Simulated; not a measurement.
# BaMoO3 (Pm-3m): the cell at rest

Aim: bring BaMoO3 (Pm-3m) to small forces and stress, as phonons need.

Method: DFT PBEsol, scalar-relativistic, plane waves, PAW; PAW set soft_1.

Report form: the programs' logs are mostly left out.

## 1. The starting structure

The structure is cubic, space group Pm-3m (No. 221). The conventional cell has a = 4.048 Å, b = 4.048 Å, c = 4.048 Å, α = 90.00°, β = 90.00°, γ = 90.00°. Ba has 12 O at 2.86 Å nearest. Mo has 6 O at 2.02 Å nearest. O has 2 Mo at 2.02 Å and 4 Ba at 2.86 Å nearest. Farther neighbours and most contacts between anions are not listed.

## 2. Probe on a coarse mesh

First a cheap look: the gap decides the mesh and the occupations, the pressure tells how far the cell has to move.

Contents of input.yaml:

```yaml
crystal:
  lattice:
    - [4.04839936, 0.0, 0.0]
    - [0.0, 4.04839936, 0.0]
    - [0.0, 0.0, 4.04839936]
  atoms:
    - { symbol: Ba, position: [0.5, 0.5, 0.5] }
    - { symbol: Mo, position: [0.0, 0.0, 0.0] }
    - { symbol: O, position: [0.0, 0.5, 0.0] }
    - { symbol: O, position: [0.0, 0.0, 0.5] }
    - { symbol: O, position: [0.5, 0.0, 0.0] }
kpoints:
  mp_grid: { grid: [4, 4, 4] }
hamiltonian:
  xc: pbesol
  pseudopotentials: { kind: paw, paw: { folder: soft_1 }, xc_functional: pbe }
scf:
  occupations: { method: gaussian, width: 0.1 }
output:
  forces: true
  stress: true
  eigenvalues: true
```

Launch:

```bash
> dft run input.yaml --threads 4 --pin off --max-ram 10240MiB --backend cpu --events-out ev --progress --plain --runs-dir out
```

Wall time 0.72 s (4 threads of Arm Neoverse V1, shared host); peak memory 0.32 GiB; 2.2 s of CPU time.

This run has no spin polarisation, although Mo can carry a moment.

This step gave:

```
pressure          : -5.030 GPa
volume per atom   : 13.27 Å³
gap on the k-mesh : 0 eV
```

The coarse mesh shows no gap and a pressure of -5.0 GPa.

## 3. Bringing the structure to rest

The cell and atoms are relaxed, since residual forces and stress would shift the frequencies.

input.yaml: that of step 2 with these lines changed.

```diff
@@ -12,3 +12,3 @@
 kpoints:
-  mp_grid: { grid: [4, 4, 4] }
+  mp_grid: { grid: [10, 10, 10] }
 hamiltonian:
@@ -22 +22,6 @@
   eigenvalues: true
+relax:
+  adjacent_minimum: "off"
+  f_tol: 0.005
+  max_steps: 80
+  cell: { stress_tol: 0.05 }
```

Run time: 12 s. Hardware: 4 threads; peak memory 0.41 GiB; 46 s of CPU time.

The steps of the relaxation:

```
step  energy less that of the first step (eV)  largest force component (eV/Å)  pressure (GPa)  volume (Å³)
   1                                   0.0000                          0.0000           -5.24        66.35
   2                                  -0.0338                          0.0000            1.67        64.00
   3                                  -0.0351                          0.0000           -0.08        64.55
   4                                  -0.0352                          0.0000            0.00        64.53
  5*                                  -0.0312                          0.0000           -0.10        64.53
   6                                  -0.0313                          0.0000            0.00        64.49
  7*                                  -0.0312                          0.0000            0.00        64.49
```

Relaxation steps marked * repeat the geometry before them on a plane-wave basis chosen anew for their cell, so energy and pressure can jump there.

The run keeps the 48 symmetry operations that it works with, so distortions that break them were not tested.

```
conventional cell, symmetrised  before  after  change
                         a (Å)   4.048  4.010  -0.9 %
                         b (Å)   4.048  4.010  -0.9 %
                         c (Å)   4.048  4.010  -0.9 %
              volume (Å³/atom)   13.27  12.90  -2.8 %
```

The relaxed structure:

```cif
data_structure
_symmetry_space_group_name_H-M 'P 1'
_symmetry_Int_Tables_number 1
_cell_length_a 4.0102
_cell_length_b 4.0102
_cell_length_c 4.0102
_cell_angle_alpha 90.000
_cell_angle_beta 90.000
_cell_angle_gamma 90.000
_cell_volume 64.49
loop_
_atom_site_label
_atom_site_type_symbol
_atom_site_fract_x
_atom_site_fract_y
_atom_site_fract_z
_atom_site_occupancy
Ba1 Ba 0.50000 0.50000 0.50000 1
Mo2 Mo 0.00000 0.00000 0.00000 1
O3 O 0.00000 0.50000 0.00000 1
O4 O 0.00000 0.00000 0.50000 1
O5 O 0.50000 0.00000 0.00000 1
```

Numbers from this step:

* pressure: -0.002128 GPa
* volume per atom: 12.90 Å³

In this step the volume went from 13.27 to 12.90 Å³/atom.

## 4. Relaxing to small forces for the phonons

Phonons need a cell at rest on their own settings, so the relaxation is repeated with tight tolerances on forces and stress on the k mesh and occupations of the first response run.

input.yaml, the sections that differ from step 3:

```yaml
crystal:
  lattice:
    - [4.0102456152, 0.0, 0.0]
    - [0.0, 4.0102456152, 0.0]
    - [0.0, 0.0, 4.0102456152]
  atoms:
    - { symbol: Ba, position: [0.5, 0.5, 0.5] }
    - { symbol: Mo, position: [0.0, 0.0, 0.0] }
    - { symbol: O, position: [0.0, 0.5, 0.0] }
    - { symbol: O, position: [0.0, 0.0, 0.5] }
    - { symbol: O, position: [0.5, 0.0, 0.0] }
kpoints:
  mp_grid: { grid: [12, 12, 12] }
scf:
  occupations: { method: methfessel_paxton, width: 0.2 }
relax:
  adjacent_minimum: "off"
  f_tol: 0.001
  max_steps: 60
  cell: { stress_tol: 0.01 }
# hamiltonian, output: as in step 3
```

It took 10 s on 4 threads; peak memory 0.41 GiB; 38 s of CPU time.

Little changed from the start: no atom moved by 0.005 Å and no cell edge by 0.1 %.

This step gave:

* pressure: -0.002136 GPa
* volume per atom: 12.89 Å³

The forces vanish by symmetry and the pressure is -0.002 GPa, within the tolerances set. The cell now holds 12.89 Å³/atom.

## 5. Results

- space group after relaxation (within 0.01 Å): Pm-3m
- lattice constant a: 4.010 Å
- lattice constant b: 4.010 Å
- lattice constant c: 4.010 Å
- volume per atom: 12.9 Å³

What this shows: The forces vanish by symmetry and the pressure is -0.002 GPa, within the tolerances set. The cell now holds 12.89 Å³/atom. The relaxation keeps the symmetry of its start, so it says nothing on stability against lower symmetry. Spin-orbit coupling is left out, which can matter for the heavy elements here. The PAW files were made for PBE and serve the other functionals too.

[Logs are printed without paths, hosts, clocks, repeated set-up lines and the standing remarks that a program may print on its own settings, such as how far it seeks lower states.]

[Hosts, paths, dates, database ids (printed as entryN), source tags and the programs' standing remarks are cut or masked in the printed files.]
